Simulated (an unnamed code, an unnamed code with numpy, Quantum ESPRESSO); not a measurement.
# CaS (Oldhamite): band edges in two programs, part 4 of 4

How far can the band-edge numbers of CaS (Oldhamite) be trusted? Compute them twice, with different programs.

Quantum ESPRESSO 7.5 and the unnamed code; DFT PBE, scalar-relativistic, plane waves, GBRV ultrasoft pseudopotentials (the session's first sound run).

So far. Step 7 (Zone-centre phonons and dielectric response, Quantum …): The ε∞ is isotropic, 5.03. Mean Born charge (rows field, columns displacement), before the sum rule: Ca1 2.36, S2 -2.37 e. Step 8 (Modes, infrared intensities and the static constant …): The highest mode in this list at Γ, 221.3 cm⁻¹, has its largest share on S (56 % of the kinetic energy). The infrared spectrum is led by the line at 221 cm⁻¹ (T_1u G_15 G_4- I).

The database entry behind the starting cell differs from later determinations by our own check (0.1 to 0.3 % short, probably kX units), so it need not match the best structure at ambient conditions.

### 9. Bands over the whole zone, the unnamed code

This step: DFT PBE, scalar-relativistic, plane waves, PAW (unnamed code).

File input.yaml:

```yaml
crystal:
  lattice:
    - [0.0, 2.843, 2.843]
    - [2.843, 0.0, 2.843]
    - [2.843, 2.843, 0.0]
  atoms:
    - { symbol: Ca, position: [0.0, 0.0, 0.0] }
    - { symbol: S, position: [0.5, 0.5, 0.5] }
kpoints:
  mp_grid: { grid: [8, 8, 8] }
  band_path:
    path:
      - [[0.0, 0.0, 0.0], [0.5, 0.0, 0.5], [0.625, 0.25, 0.625]]
      - [[0.375, 0.375, 0.75], [0.0, 0.0, 0.0], [0.5, 0.5, 0.5], [0.5, 0.25, 0.75], [0.5, 0.0, 0.5]]
    npoints: 8
hamiltonian:
  xc: pbe
scf:
  occupations: { method: gaussian, width: 0.01 }
  n_extra_bands: 8
output:
  eigenvalues: true
  boltztrap: { nscf_kmesh: [20, 20, 20] }
checkpoint:
  read: start.run
  write: ck
  compress: false
  write_wavefunctions: false
  write_every: 100000
```

The run is started by

```bash
dft run input.yaml --threads 4 --pin off --max-ram 9216MiB --backend cpu --events-out ev --progress --plain --runs-dir out
```

Numbers of over 12 decimals in the logs are rounded to 6 here.

The log of the run:

```text
Warning: checkpoint.read: basis.xc_grid differs: saved 2, current 1 (points along each axis for each point of the dense box; where the key is left out runs that use forces, runs that use the stress, dielectric runs by a finite field, finite-displacement phonons, runs of phonons.displacement_patterns under a GGA or a meta-GGA, phonons by method: dfpt, dielectric runs by the response, runs on support functions, runs on [...]
[...]
--- Band table (eV; the first three rows and the last of 29) ---
  k-point 0: bands = [... 4 lower, -5.3173, 6.0180, 6.0180, 6.0180, 10.1814, 10.1814, 10.1814, 10.2022, ... 4 higher]
  k-point 1: bands = [... 4 lower, -5.2089, 5.3568, 5.7920, 5.7920, 10.1803, 10.4105, 10.4105, 10.9703, ... 4 higher]
  k-point 2: bands = [... 4 lower, -4.9337, 4.1896, 5.3471, 5.3471, 10.3070, 10.9918, 10.9918, 12.2030, ... 4 higher]
  k-point 28: bands = [... 4 lower, -4.5723, 4.2303, 4.2303, 4.4635, 10.8474, 10.8474, 12.0244, 12.4590, ... 4 higher]
[key lines of the parts left out:]
SCF converged after 3 iterations
Free energy (F): -2723.260542 eV
Fermi energy:    7.193797 eV
```

Elapsed: 1.5 s, on 4 threads of Arm Neoverse V2, shared host; peak memory 0.32 GiB.

This step gave:

```yaml
free_energy: -2723.2605 eV
energy_per_atom: -1361.6303 eV
gap_on_the_ground_state_mesh: 2.352 eV
direct_gap_on_the_ground_state_mesh: 3.161 eV
```

Electronic bands along the path, in eV, zero at the Fermi level of the run; v1 is the highest filled band, c1 the lowest empty one:

| point | v3 | v2 | v1 | c1 | c2 | c3 | c4 |
| --- | --- | --- | --- | --- | --- | --- | --- |
| Γ | -1.18 | -1.18 | -1.18 | 2.99 | 2.99 | 2.99 | 3.01 |
| halfway | -3.15 | -1.71 | -1.71 | 1.93 | 3.98 | 4.04 | 4.73 |
| X | -3.46 | -1.99 | -1.99 | 1.18 | 4.43 | 4.87 | 5.62 |
| halfway | -3.40 | -2.36 | -2.05 | 1.59 | 4.70 | 5.23 | 5.51 |
| U | -3.22 | -3.05 | -2.20 | 2.50 | 5.14 | 5.26 | 5.27 |
| jump to K | -3.22 | -3.05 | -2.20 | 2.50 | 5.14 | 5.26 | 5.27 |
| halfway | -3.28 | -2.07 | -2.06 | 3.45 | 3.78 | 4.08 | 4.67 |
| Γ | -1.18 | -1.18 | -1.18 | 2.99 | 2.99 | 2.99 | 3.01 |
| halfway | -3.00 | -1.85 | -1.85 | 3.11 | 3.80 | 3.80 | 5.01 |
| L | -4.28 | -2.34 | -2.34 | 4.05 | 4.90 | 5.03 | 5.03 |
| halfway | -3.81 | -2.68 | -2.35 | 3.81 | 4.13 | 5.28 | 5.60 |
| W | -2.96 | -2.96 | -2.73 | 3.65 | 3.65 | 4.83 | 5.26 |
| halfway | -3.34 | -2.38 | -2.38 | 1.98 | 4.66 | 5.15 | 5.43 |
| X | -3.46 | -1.99 | -1.99 | 1.18 | 4.43 | 4.87 | 5.62 |

The electronic bands as a text plot (rows in eV, shown from -4.3 to 3.6 only):

```
    3.4 |+ ++              +    ++++++++   + +++
    3.1 |++                      ++++++++++++              +
    2.8 | +++                                               +
    2.4 |    +            +
    2.1 |                +                                   +
    1.8 |     ++++      +                                     +
    1.5 |         +   ++                                       +
    1.1 |          +++                                          +
    0.8 |
    0.5 |
    0.1 |
   -0.2 |
   -0.5 |
   -0.8 |
   -1.2 |**                          ****
   -1.5 | ****                     ***  ****
   -1.8 |     ********           **      ** *
   -2.2 |  **         ***********  **        ****             ***
   -2.5 |              **     **           *     *********  **
   -2.8 |    *           *  **   **                   *******
   -3.1 |     **         ***    *           *            * **
   -3.5 |       *********  *  **             **        **    ****
   -3.8 |                   **                 *      *
   -4.1 |                                       ******
         Γ           X  U|K            Γ         L        W     X
```

The path shows an indirect gap of 2.35 eV (valence top at Γ, conduction bottom at X). The least direct gap is 3.16 eV.

### 10. Effective masses, the unnamed code

input.yaml, the sections that differ from step 9:

```yaml
kpoints:
  mp_grid: { grid: [8, 8, 8] }
output:
  eigenvalues: true
  eigenstates:
    kpoints:
      - [0.0, -0.5, -0.5]
      - [0.0, -0.49638018, -0.49638018]
      - [0.00361982, -0.5, -0.49638018]
      - [0.00361982, -0.49638018, -0.5]
      - [0.002559599, -0.497440401, -0.494880801]
      - [-0.002559599, -0.497440401, -0.5]
      - [0.002559599, -0.494880801, -0.497440401]
      - [-0.002559599, -0.5, -0.497440401]
      [... 98 more points cut here ...]
# crystal, hamiltonian, scf, checkpoint: as in step 9
```

The log of the run:

```text
[...]
Crystal: 2 atoms, lattice volume = 45.958 Å³
Basis set: ecut = 420 eV, 893 PW (Γ)
Bands: 16, of which v1, the nominal top of the filled ones, is band 8 counted from 1 (7 counted from 0)
Symmetry: 48 space group operations
[...]
k-points: 29 of 512
[...]
--- Band table (eV; the first three rows and the last of 29) ---
  k-point 0: bands = [... 4 lower, -5.3173, 6.0180, 6.0180, 6.0180, 10.1814, 10.1814, 10.1814, 10.2022, ... 4 higher]
  k-point 1: bands = [... 4 lower, -5.2089, 5.3568, 5.7920, 5.7920, 10.1803, 10.4105, 10.4105, 10.9703, ... 4 higher]
  k-point 2: bands = [... 4 lower, -4.9337, 4.1896, 5.3471, 5.3471, 10.3070, 10.9918, 10.9918, 12.2030, ... 4 higher]
  k-point 28: bands = [... 4 lower, -4.5723, 4.2303, 4.2303, 4.4635, 10.8474, 10.8474, 12.0244, 12.4590, ... 4 higher]
[key lines of the parts left out:]
SCF converged after 3 iterations
Free energy (F): -2723.260542 eV
Fermi energy:    7.193797 eV
```

Wall time 0.82 s (4 threads); peak memory 0.28 GiB; 2.8 s of CPU time.

Numbers from this step:

```
gap                             : 2.352 eV
least direct gap at the extrema : 3.161 eV
```

Principal masses from central differences at 0.008 and 0.03 1/Å; none where several bands meet, where no mass tensor could be fitted or where the gap at the point is too small for a parabola. Band extrema:

| band | point | k1 | k2 | k3 | valleys in the zone | degeneracy | E - E_VBM (eV) | direct gap there (eV) | m1 (m_e) | m2 (m_e) | m3 (m_e) | DOS mass of one valley (m_e) | conductivity mass (m_e) | non-parabolicity (1/eV) |
| --- | --- | --- | --- | --- | --- | --- | --- | --- | --- | --- | --- | --- | --- | --- |
| conduction | X | 0 | -0.5 | -0.5 | 3 | 1 | 2.352 | 3.161 | 0.31 | 0.31 | 1.42 | 0.516 | 0.42 | - |
| valence | Γ | 0 | 0 | 0 | 1 | 3 | 0 | 4.163 | - | - | - | - | - | - |

Cartesian directions of the cell. Directional masses, by row:

| band | point | branch from the edge | offset from the edge (eV) | m along 100 (m_e) | m along 010 (m_e) | m along 001 (m_e) | m along 110 (m_e) | m along 101 (m_e) | m along 011 (m_e) | m along 111 (m_e) |
| --- | --- | --- | --- | --- | --- | --- | --- | --- | --- | --- |
| conduction | X | 1 | 0 | 1.42 | 0.31 | 0.31 | 0.51 | 0.51 | 0.31 | 0.42 |
| valence | Γ | 1 | 0 | 1.21 | 1.21 | 1.21 | 1.21 | 1.21 | 1.21 | 0.852 |
| valence | Γ | 2 | 0 | 1.21 | 1.21 | 1.21 | 0.743 | 0.743 | 0.743 | 0.852 |
| valence | Γ | 3 | 0 | 0.227 | 0.227 | 0.227 | 0.257 | 0.257 | 0.257 | 0.269 |

The refined gap is 2.352 eV, within a few meV of the value on the ground-state mesh. The valence top is threefold here, which spin–orbit coupling would split.

### 11. Transport from the interpolated bands, the unnamed code

This step: DFT PBE, scalar-relativistic, plane waves, PAW (unnamed code with numpy post-processing).

This step gave:

```yaml
gap_used: 2.352 eV
```

Mean of the diagonal. The Seebeck coefficient by n-type doping:

| n-type doping (cm^-3) | 300 K (μV/K) | 600 K (μV/K) | 900 K (μV/K) |
| --- | --- | --- | --- |
| 1.0e17 | -702 | -793 | -846 |
| 1.0e18 | -504 | -594 | -648 |
| 3.0e18 | -410 | -500 | -553 |
| 1.0e19 | -308 | -397 | -450 |
| 3.0e19 | -218 | -304 | -356 |
| 1.0e20 | -131 | -207 | -256 |
| 3.0e20 | -71.6 | -128 | -171 |
| 1.0e21 | -32.9 | -65.1 | -94.5 |

Mean of the diagonal. Table of Seebeck coefficient by p-type doping:

| p-type doping (cm^-3) | 300 K (μV/K) | 600 K (μV/K) | 900 K (μV/K) |
| --- | --- | --- | --- |
| 1.0e17 | 762 | 855 | 911 |
| 1.0e18 | 564 | 656 | 713 |
| 3.0e18 | 470 | 562 | 618 |
| 1.0e19 | 367 | 458 | 515 |
| 3.0e19 | 275 | 365 | 421 |
| 1.0e20 | 181 | 264 | 319 |
| 3.0e20 | 107 | 179 | 230 |
| 1.0e21 | 53.3 | 102 | 144 |

Settings: bands on 20×20×20 points, 1607 star functions (5 a point), sums on 120×120×120; no shift of the gap.

The thermal density-of-states mass of electrons, 1.1 mₑ, agrees with 1.1 mₑ from the curvature and the valley count.

### 12. Deformation potentials, the unnamed code

This step gave:

| Property | Result |
| --- | --- |
| conduction volume potential | 5.814 eV, from the deepest semicore band |
| valence volume potential | 3.546 eV, from the deepest semicore band |
| C12 | 24.8 GPa |
| shear deformation potential b | -0.252 eV (Bir-Pikus, valence band at Γ) |
| shear deformation potential d | -2.972 eV (Bir-Pikus, valence band at Γ) |
| Ξu of the X valleys | 0.549 eV, Herring-Vogt Xi_u of that conduction valley |
| effective acoustic potentials | 5.83, 5 eV, electrons and holes, as the scattering model takes them: the volume part, with a shear part where a uniaxial potential or b and d were obtained; below cubic symmetry the r.m.s. over the strain directions that were run, each counted once |
| volume deformation potential of the gap | 2.268 eV, dE_gap/dlnV |
| pressure coefficient of the gap | -37.6 meV/GPa |

Central differences at +-0.005; hydro per unit volume strain; trig: xy = yz = xz; mean over a degenerate set; potential at the nuclei: smooth potential under a Gaussian of 0.2 Å, mean over atoms; neither reference gives absolute potentials. Deformation, by row:

| strain | band | point | kx (Å⁻¹) | ky (Å⁻¹) | kz (Å⁻¹) | dE/d(strain), from the electrostatic potential at the nuclei (eV) | the same from the deepest semicore band (eV) | lowest branch less the mean (eV) | highest branch less the mean (eV) |
| --- | --- | --- | --- | --- | --- | --- | --- | --- | --- |
| hydro | conduction | X | -1.105 | 0 | 0 | 4.16 | 5.814 | - | - |
| hydro | valence | Γ | 0 | 0 | 0 | 1.892 | 3.546 | 0 | 0 |
| zz | conduction | X | -1.105 | 0 | 0 | 3.986 | 5.625 | - | - |
| zz | conduction | X | 0 | 0 | -1.105 | 4.534 | 6.174 | - | - |
| zz | valence | Γ | 0 | 0 | 0 | 1.888 | 3.528 | -0.504 | 0.252 |
| trig | conduction | X | -1.105 | 0 | 0 | -0.005 | -0.002 | - | - |
| trig | valence | Γ | 0 | 0 | 0 | 0.001 | 0.005 | -10.3 | 5.148 |

One per cent more volume, by uniform scaling, moves the gap of 2.35 eV by +23 meV.

### 13. Zone-centre phonons and dielectric response, the unnamed code

Phonons follow from the second derivative of the energy, found here by linear response.

This step: DFT PBE, scalar-relativistic, plane waves, PAW (unnamed code).

input.yaml, the sections that differ from step 10:

```yaml
scf:
  occupations: { method: fixed }
output:
  eigenvalues: true
phonons:
  method: dfpt
  dielectric: true
  rigid_motions: translations
# crystal, kpoints, hamiltonian: as in step 10
# checkpoint: removed
```

The log of the run:

```text
[...]
Crystal: 2 atoms, lattice volume = 45.958 Å³
Basis set: ecut = 420 eV, 893 PW (Γ), exchange–correlation on 54×54×54 points (8 copies of the dense FFT grid, shifted against one another)
Bands: 12, of which v1, the nominal top of the filled ones, is band 8 counted from 1 (7 counted from 0)
Symmetry: 48 space group operations
k-points: 59 of 512 (irreducible under 8 space group operations, time reversal used)
[...]
optical modes at Γ + LO–TO along q̂ = [1.0000, 0.0000, 0.0000]:
      ω (cm⁻¹)  modes    IR ((D/Å)²/amu)
[...]
optical modes at Γ + LO–TO along q̂ = [0.0000, 1.0000, 0.0000]:
      ω (cm⁻¹)  modes    IR ((D/Å)²/amu)
        221.59      2            14.4467
        340.49      1             7.2233
  optical modes at Γ + LO–TO along q̂ = [0.0000, 0.0000, 1.0000]:
      ω (cm⁻¹)  modes    IR ((D/Å)²/amu)
        221.59      2            14.4467
        340.49      1             7.2233
[key lines of the parts left out:]
SCF converged after 9 iterations
Free energy (F): -2723.260535 eV
Fermi energy:    6.018011 eV
```

Elapsed: 7.3 s, on 4 threads; peak memory 0.42 GiB; 26 s of CPU time.

This step gave:

```yaml
vbm_k: 0, 0, 0
cbm_k: -0.5, 0, -0.5
gamma_frequencies: 0, 0, 0, 221.6, 221.6, 221.6 cm⁻¹ (negative: imaginary), no LO-TO term
point_group: m-3m
```

ε∞:

```
5.02 0.00 0.00
0.00 5.02 0.00
0.00 0.00 5.02
```

ε₀ (ions relaxed, fixed cell):

```
11.84  0.00  0.00
 0.00 11.84  0.00
 0.00  0.00 11.84
```

Born charge (rows field, columns displacement) (e), principal values of the symmetric part by kind of site:

| atom | atoms with these values | low | middle | high | mean |
| --- | --- | --- | --- | --- | --- |
| Ca1 | 1 | 2.36 | 2.36 | 2.36 | 2.36 |
| S2 | 1 | -2.36 | -2.36 | -2.36 | -2.36 |

In full for Ca1:

```
2.36 0.00 0.00
0.00 2.36 0.00
0.00 0.00 2.36
```

The ions raise the dielectric constant from 5.02 to 11.8, as means over the axes. At Γ itself the modes leave out the LO-TO term; with it the longitudinal polar modes lie above their transverse partners.

### 14. Outcome

```
gap                                     : 2.35 (Quantum ESPRESSO), 2.35 (unnamed code) eV
electron conductivity mass              : 0.42 (Quantum ESPRESSO), 0.42 (unnamed code) mₑ
Seebeck, n-type 1e19 cm⁻³, 300 K        : -308 (Quantum ESPRESSO), -308 (unnamed code) µV/K
Seebeck, p-type 1e19 cm⁻³, 300 K        : 367 (Quantum ESPRESSO), 367 (unnamed code) µV/K
volume deformation potential of the gap : 2.26 (Quantum ESPRESSO), 2.27 (unnamed code) eV
pressure coefficient of the gap         : -37.4 (Quantum ESPRESSO), -37.6 (unnamed code) meV/GPa
bulk modulus                            : 60.3 (Quantum ESPRESSO), 60.3 (unnamed code) GPa
C44                                     : 33.8 (Quantum ESPRESSO), 33.8 (unnamed code) GPa
shear deformation potential b           : -0.249 (Quantum ESPRESSO), -0.252 (unnamed code) eV
shear deformation potential d           : -2.97 (Quantum ESPRESSO), -2.97 (unnamed code) eV
ε∞                                      : 5.03 (Quantum ESPRESSO), 5.02 (unnamed code)
static dielectric constant              : 11.9 (Quantum ESPRESSO), 11.8 (unnamed code)
```

In words: The gaps differ by 3 meV. Among the quantities of the table that exceed 0.2 in their units, and the masses, the largest relative difference is in the shear deformation potential b (1.2 %), and the median over these 12 is 0.0 %. The programs use different potentials, which explains part of the differences. Potentials of a single edge depend on each program's reference level, so only differences of edges are ranked here. The runs shown took, of CPU time, 34 s in the unnamed code, on shared hosts. The strained runs behind the potentials are not shown. Semilocal functionals usually give gaps that are too small, and light masses that are too light along with them. Without spin–orbit coupling the valence top is threefold; the coupling would split off one band and change the heavy-hole masses.

[Launcher and loader lines and one remark on files are left out of these logs.]

[Logs are printed without paths, hosts, clocks, repeated set-up lines and the standing remarks that a program may print on its own settings, such as how far it seeks lower states.]

[Hosts, paths, dates, database ids (printed as entryN), source tags and the programs' standing remarks are cut or masked in the printed files.]
